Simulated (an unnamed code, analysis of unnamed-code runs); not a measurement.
# A hop of Li in Ge3N4 (P6_3/m), charge +1, part 5 of 5

How high is the barrier when Li changes place in Ge3N4 (P6_3/m)? The case: Li_i hop between interstitial places, charge +1, in a cell of 56 host atoms with 1 Li put in.

unnamed code; plane-wave PAW DFT, PBEsol; nudged elastic band between two relaxed defect structures at fixed charge in a uniform background; PAW set soft_1.

So far, barrier forward (eV): step 4 (nudged elastic band, charge +1, PBEsol) 0.00856; step 6 (barrier from single points, PBEsol, denser k-mesh) 0.00744.

## (9) Single point at the end point, HSE06

The same for the end of the band.

This step: plane-wave PAW DFT, HSE06; single point of a defect supercell on a structure of the PBEsol path; PAW set soft_1.

qp1.end.hse06/input.yaml

```yaml
crystal:
  lattice:
    - [8.05725114, -3.0e-08, 0.0]
    - [-4.02862554, 6.97778418, 0.0]
    - [0.0, 0.0, 12.33860571]
  atoms:
    - { symbol: Ge, position: [0.83138006, 0.23881941, 0.1867318] }
    - { symbol: Ge, position: [0.5921123, 0.83095859, 0.06165145] }
    - { symbol: Ge, position: [0.23794811, 0.40638021, 0.06181929] }
    - { symbol: Ge, position: [0.76241877, 0.59413999, 0.18673972] }
    - { symbol: Ge, position: [0.40787894, 0.16905196, 0.18673386] }
    - { symbol: Ge, position: [0.16836956, 0.76088518, 0.0617374] }
    - { symbol: "N", position: [0.66750399, 0.33475193, 0.19109595] }
    - { symbol: "N", position: [0.33261813, 0.66557337, 0.06389786] }
    - { symbol: "N", position: [0.66390295, 0.97522334, 0.18718725] }
    - { symbol: "N", position: [0.69697592, 0.672504, 0.06278257] }
    - { symbol: "N", position: [0.97529088, 0.30381311, 0.06285341] }
    - { symbol: "N", position: [0.02431281, 0.69008589, 0.1873563] }
    - { symbol: "N", position: [0.33048836, 0.02513219, 0.06279822] }
    - { symbol: "N", position: [0.30895874, 0.33292482, 0.18744334] }
    - { symbol: Ge, position: [0.83245249, 0.24197432, 0.43862952] }
    - { symbol: Ge, position: [0.59030582, 0.8321521, 0.31133495] }
    - { symbol: Ge, position: [0.23968791, 0.4070729, 0.31153205] }
    - { symbol: Ge, position: [0.75917748, 0.59227549, 0.43862495] }
    - { symbol: Ge, position: [0.40906169, 0.16752597, 0.4386888] }
    - { symbol: Ge, position: [0.16733042, 0.75885763, 0.31151699] }
    - { symbol: "N", position: [0.66702845, 0.33459521, 0.43496895] }
    - { symbol: "N", position: [0.33222799, 0.66504701, 0.31574454] }
    - { symbol: "N", position: [0.68639431, 0.9748649, 0.43718902] }
    - { symbol: "N", position: [0.7110732, 0.68695698, 0.31286938] }
    - { symbol: "N", position: [0.97477379, 0.29013004, 0.31299326] }
    - { symbol: "N", position: [0.02478159, 0.71405005, 0.43717419] }
    - { symbol: "N", position: [0.31989133, 0.02490131, 0.31288313] }
    - { symbol: "N", position: [0.28387386, 0.30844119, 0.43729857] }
    - { symbol: Ge, position: [0.83143444, 0.23916092, 0.6885314] }
    - { symbol: Ge, position: [0.59221755, 0.83097181, 0.56342036] }
    - { symbol: Ge, position: [0.23720283, 0.40578664, 0.56344038] }
    - { symbol: Ge, position: [0.76165776, 0.59330436, 0.68846376] }
    - { symbol: Ge, position: [0.40774188, 0.16896376, 0.68854068] }
    - { symbol: Ge, position: [0.16830497, 0.76137995, 0.56340584] }
    - { symbol: "N", position: [0.66712007, 0.33426484, 0.68649353] }
    - { symbol: "N", position: [0.33233414, 0.66534931, 0.55862836] }
    - { symbol: "N", position: [0.66967111, 0.97477106, 0.68735218] }
    - { symbol: "N", position: [0.68928113, 0.66549432, 0.56287968] }
    - { symbol: "N", position: [0.97545723, 0.31101291, 0.56291119] }
    - { symbol: "N", position: [0.02446444, 0.69650883, 0.68728749] }
    - { symbol: "N", position: [0.33716926, 0.02463775, 0.56298176] }
    - { symbol: "N", position: [0.3022385, 0.32692776, 0.68733687] }
    - { symbol: Ge, position: [0.83156496, 0.23865781, 0.93758999] }
    - { symbol: Ge, position: [0.59249122, 0.83090835, 0.81262453] }
    - { symbol: Ge, position: [0.2374814, 0.40607076, 0.81269256] }
    - { symbol: Ge, position: [0.76224503, 0.59377297, 0.93754953] }
    - { symbol: Ge, position: [0.4072944, 0.16896943, 0.93756286] }
    - { symbol: Ge, position: [0.16815856, 0.76128007, 0.81261661] }
    - { symbol: "N", position: [0.66721947, 0.33424691, 0.93915721] }
    - { symbol: "N", position: [0.33250743, 0.66562537, 0.81077211] }
    - { symbol: "N", position: [0.66714966, 0.97478865, 0.93733756] }
    - { symbol: "N", position: [0.69417255, 0.66971974, 0.81279446] }
    - { symbol: "N", position: [0.97526507, 0.30633574, 0.81282159] }
    - { symbol: "N", position: [0.0245118, 0.6936172, 0.93739593] }
    - { symbol: "N", position: [0.33259652, 0.02510081, 0.81282359] }
    - { symbol: "N", position: [0.30548696, 0.3300863, 0.93742276] }
    - { symbol: Li, position: [0.99629448, 0.99898352, 0.38112594] }
total_charge: 1
basis:
  ecutwfc: 420
  xc_grid: 2
hamiltonian:
  xc: hse06
  pseudopotentials: { kind: paw, paw: { folder: soft_1 } }
kpoints:
  mp_grid: { grid: [1, 1, 1], shift: [0.25, 0.25, 0.25] }
scf:
  occupations: { method: fixed }
  max_iter: 120
output:
  forces: true
  eigenvalues: true
checkpoint:
  write: "../qp1.end.hse06.run"
  compress: false
  write_wavefunctions: false
  write_every: 100000
```

Run with:

```bash
dft run input.yaml --threads 4 --pin off --max-ram 8478MiB --backend cpu --events-out ev --progress --plain --runs-dir out
```

Numbers of over 12 decimals in the logs are rounded to 6 here.

The program printed:

```text
[... repeated set-up lines and file paths are left out, and long positions are rounded to six places ...]
Warning: kpoints.mp_grid.shift: disabling space-group detection — at a shift other than 0 and half a step a hybrid functional's run that is held to the crystal's symmetry can end above its lowest state, and by default nothing tells of it, so the full k-mesh [...]
exact exchange: scf.exx.singularity resolves to wigner_seitz, which cuts the screened interaction at the faces of the exchange supercell's Wigner-Seitz cell, so that each pair interacts once, at the shortest of its separations (the periodic images that this [...]
Engine: dft, x86_64-unknown-linux-gnu
Pseudopotentials: kind: paw
Pseudopotential: Ge, paw, valence charge 14, recommended cutoff 420 eV (normal), soft_1/Ge.paw
Pseudopotential: N, paw, valence charge 5, recommended cutoff 420 eV (normal), soft_1/N.paw
Pseudopotential: Li, paw, valence charge 3, recommended cutoff 420 eV (normal), soft_1/Li.paw
Functional definition: HSE06
[...]
Step cancelled. What follows is not a result of the run: it is the report of the last solve that finished, which stopped early after 7 SCF iterations.
Free energy (F): -115584.211344 eV
Harris-Foulkes:  -115584.211255 eV  (|F-HF|=8.92e-5)
Internal energy: -115584.211344 eV  (E = F + TS)
E sigma→0 (E₀):  -115584.211344 eV
Fermi energy:    8.829096 eV
--- Per-component energies (eV) ---
  E_band       = -3233.481221
  E_kinetic    = 6389.219697
  E_local      = -60780.947852  (includes V_loc(G=0)·N_el)
  E_nonlocal   = 6451.061311
  E_hartree    = 28293.928922
  E_xc         = -3596.743049
  E_vxc        = -3948.019280  (∫ρ·V_xc dr)
  E_paw        = -52604.595447  (= ΣΔE_a)
  E_vpaw       = -7934.276571  (= ΣTr[D̂ρ^β])
  E_aug_tail   = 0.029415  (compensation charges beyond the density's cutoff)
  E_ewald      = -39726.686830
  E_core_change = -9.477512  (= ΣΔE_core)
  E_smearing   = -0.000000  (= −TS)
  E_closure    = -0.000000  (closes the sum)
  E_deformation_potential = 16.354718  (in the stress; not in F)
  Σ components = -115584.211344   (vs F -115584.211344, Δ=0.00e0)
End of that report.
Error: SIGTERM received: cancelled by the caller after 2 completed SCF iterations
```

Run time: 87 s. Hardware: 4 threads of Intel Xeon Platinum 8259CL at 2.50GHz (Skylake/Cascade Lake), shared host; peak memory 1.8 GiB.

The run was cut off at its time limit.

The program's message: “Error: SIGTERM received: cancelled by the caller after 2 completed SCF iterations”

## (10) Results

* barrier forward: 0.01 eV
* barrier backward: 0.01 eV
* end less start: 0.00 eV
* hop length: 1.53 Å
* band iterations, as the log counts them: 5
* barrier from single points, PBEsol, denser k-mesh: 0.01 eV

What this shows: The top of the band lies 0.01 eV above the start and 0.01 eV above the end. On the mesh of more k-points the top lies 0.01 eV above the start and 0.01 eV above the end, so the band's own sampling is not converged. At the top Li57 stands 2.34 Å from its nearest N, 0.15 Å closer than at the start. The order of the top as a saddle was not checked for all atoms, so a bent path could be lower. No image-charge correction is applied; it largely cancels along a path if the charge stays localised alike. What this leaves open: one k-point off the zone centre stands for the whole zone; periodic copies of the defect are only 8.1 Å apart.

[Logs are printed without paths, hosts, clocks, repeated set-up lines and the standing remarks that a program may print on its own settings, such as how far it seeks lower states.]

[Hosts, paths, dates, database ids (printed as entryN), source tags and the programs' standing remarks are cut or masked in the printed files.]
